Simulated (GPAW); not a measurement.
## CaO (Lime): plasmons and their dispersion

Wanted: the plasmon energy of CaO (Lime) and how it moves with q.

Calculated with GPAW 26.7.0; DFT, PBE, plane-wave PAW (GPAW data sets), scalar-relativistic, RPA, finite momentum transfer.

This is a report of a sequence of runs, with most program output left out.

## 1. Starting point

The structure is cubic, space group Fm-3m (No. 225). The conventional cell has a = 4.813 Å, b = 4.813 Å, c = 4.813 Å, α = 90.00°, β = 90.00°, γ = 90.00°. Nearest to Ca lie 6 O at 2.41 Å. O has 6 Ca at 2.41 Å nearest. Farther neighbours and most contacts between anions are not listed.

## 2. Ground state

The self-consistent density comes first; it also tells whether there is a gap, which decides the occupations and the need for a Drude term.

This step: DFT, PBE, plane-wave PAW (GPAW data sets), scalar-relativistic, ground state (GPAW 26.7.0).

gs.py

```python
from ase import Atoms
from ase.dft.bandgap import bandgap
from gpaw import GPAW, PW, FermiDirac

atoms = Atoms(['Ca', 'O'],
              cell=[[0.000000000000, 2.406500000000, 2.406500000000],
                    [2.406500000000, 0.000000000000, 2.406500000000],
                    [2.406500000000, 2.406500000000, 0.000000000000]],
              scaled_positions=[[0.000000000000, 0.000000000000, 0.000000000000],
                                [0.500000000000, 0.500000000000, 0.500000000000]],
              pbc=[True, True, True])
atoms.calc = GPAW(mode=PW(500), xc='PBE', kpts={'size': (8, 8, 8), 'gamma': True},
                  occupations=FermiDirac(0.05), maxiter=150, txt='gs.txt')
print('energy (eV)', atoms.get_potential_energy())
print('Fermi level (eV)', atoms.calc.get_fermi_level())
print('valence electrons', atoms.calc.get_number_of_electrons())
print('gap (eV)', bandgap(atoms.calc, output=None)[0])
print('direct gap (eV)', bandgap(atoms.calc, direct=True, output=None)[0])
atoms.calc.write('gs.gpw')
```

On the command line:

```console
OMP_NUM_THREADS=1 python gs.py
```

Elapsed: 4.9 s, on 1 thread of Arm Neoverse V2, shared host; peak memory 0.12 GiB.

This step gave:

* energy: -12.68 eV
* Fermi energy: 5.871 eV
* gap on the k-mesh: 3.694 eV
* direct gap on the mesh: 4.069 eV
* electrons: 16

There is a gap, 3.69 eV on this mesh (points off the mesh can give less).

## 3. Bands for the response

At the fixed density, many empty bands are solved on the mesh of the response, since the spectrum sums over them.

This step: DFT, PBE, plane-wave PAW (GPAW data sets), scalar-relativistic, bands at fixed density (GPAW 26.7.0).

nscf.py

```python
from ase.dft.bandgap import bandgap
from gpaw import GPAW, FermiDirac

calc = GPAW('gs.gpw').fixed_density(kpts={'size': (12, 12, 12), 'gamma': True}, nbands=30, convergence={'bands': 24},
                                    occupations=FermiDirac(0.001), txt='nscf.txt')
print('gap (eV)', bandgap(calc, output=None)[0])
print('direct gap (eV)', bandgap(calc, direct=True, output=None)[0])
print('top band over the Fermi level (eV)', min(calc.get_eigenvalues(kpt=k)[23] for k in range(len(calc.get_ibz_k_points()))) - calc.get_fermi_level())
calc.write('full.gpw', mode='all')
```

On the command line:

```console
OMP_NUM_THREADS=1 python nscf.py
```

Wall time 20 s (1 thread); peak memory 0.16 GiB.

## 4. Loss at finite momentum

At finite momentum transfer the loss function −Im 1/ε shows plasmons and single-particle transitions.

This step: DFT, PBE, plane-wave PAW (GPAW data sets), scalar-relativistic, RPA, finite momentum transfer (GPAW 26.7.0).

eels.py

```python
import numpy as np
from gpaw.response.df import DielectricFunction

df = DielectricFunction('full.gpw', frequencies={'type': 'nonlinear', 'domega0': 0.03, 'omega2': 8},
                        ecut=60,
                        eta=0.15,
                        nbands=24,
                        txt='df.txt')
for i, q_c in enumerate([[0.0833333333, 0.0000000000, 0.0000000000], [0.2500000000, 0.0000000000, 0.0000000000], [0.5000000000, 0.0000000000, 0.0000000000]]):
    df.get_eels_spectrum(xc='RPA', q_c=np.array(q_c), filename=f'eels_{i}.csv')
```

On the command line:

```console
OMP_NUM_THREADS=1 python eels.py
```

The job ended after 17 s (1 thread; peak memory 0.22 GiB).

Numbers from this step:

* centre of weight of the strongest loss peak in the window: 12.24 eV

The loss function −Im 1/ε(q,E) has structure finer than the step of the table below, so its rows give means over 1 eV, whole bins alone (the curve runs from 0 to 26.8 eV). Peaks (eV: height): q = 0.19 Å⁻¹ 12.3: 2.18, 17.0: 0.703, 19.9: 0.820; q = 0.57 Å⁻¹ 12.2: 1.79, 17.0: 0.644, 19.8: 0.749; q = 1.13 Å⁻¹ 12.3: 1.31, 19.2: 0.603, 24.5: 0.492.

The momentum lies along (-0.58, 0.58, 0.58); shown as far as the bands summed reach, 27 eV. The loss function −Im 1/ε(q,E) by energy loss; means over each step:

```csv
energy loss (eV),q = 0.19 Å⁻¹,q = 0.57 Å⁻¹,q = 1.13 Å⁻¹
1,9.9e-4,8.4e-4,5.9e-4
2,0.00218,0.00181,0.00125
3,0.00411,0.00317,0.00208
4,0.0165,0.00643,0.00342
5,0.0607,0.0360,0.00948
6,0.0962,0.0744,0.0277
7,0.122,0.111,0.0794
8,0.132,0.135,0.125
9,0.172,0.160,0.155
10,0.215,0.214,0.194
11,0.397,0.437,0.363
12,1.56,1.35,0.860
13,0.940,0.800,0.558
14,0.300,0.272,0.230
15,0.371,0.302,0.208
16,0.600,0.537,0.316
17,0.660,0.601,0.400
18,0.528,0.470,0.341
19,0.662,0.610,0.472
20,0.725,0.680,0.508
21,0.506,0.443,0.280
22,0.322,0.325,0.218
23,0.306,0.310,0.330
24,0.322,0.362,0.419
25,0.384,0.423,0.457
26,0.337,0.352,0.390
```

## 5. Results

| Item | Value |
| --- | --- |
| centre of weight of the strongest loss peak in the window (loss at finite momentum, q = 0.19 per Å) | 12.2 eV |

What this shows: At q = 0.19 Å⁻¹ the loss function has distinct maxima near 12.3 eV, 17.0 eV, 20.0 eV and 24.9 eV. Loss at finite momentum: the centre of weight of the main loss peak, taken over the points above half height, moves from 12.2 eV at q = 0.19 Å⁻¹ to 12.3 eV at 1.13 Å⁻¹. Heights and fine structure depend on the k-mesh and the broadening typed. The window ends at 27 eV, and stronger loss can lie above it. Excitons are missing, and the PBE gap sets the onset of loss too low as a rule.

[Machine, clock and banner lines and Python warnings are left out of the logs.]

[Logs are printed without paths, hosts, clocks, repeated set-up lines and the standing remarks that a program may print on its own settings, such as how far it seeks lower states.]

[Hosts, paths, dates, database ids (printed as entryN), source tags and the programs' standing remarks are cut or masked in the printed files.]
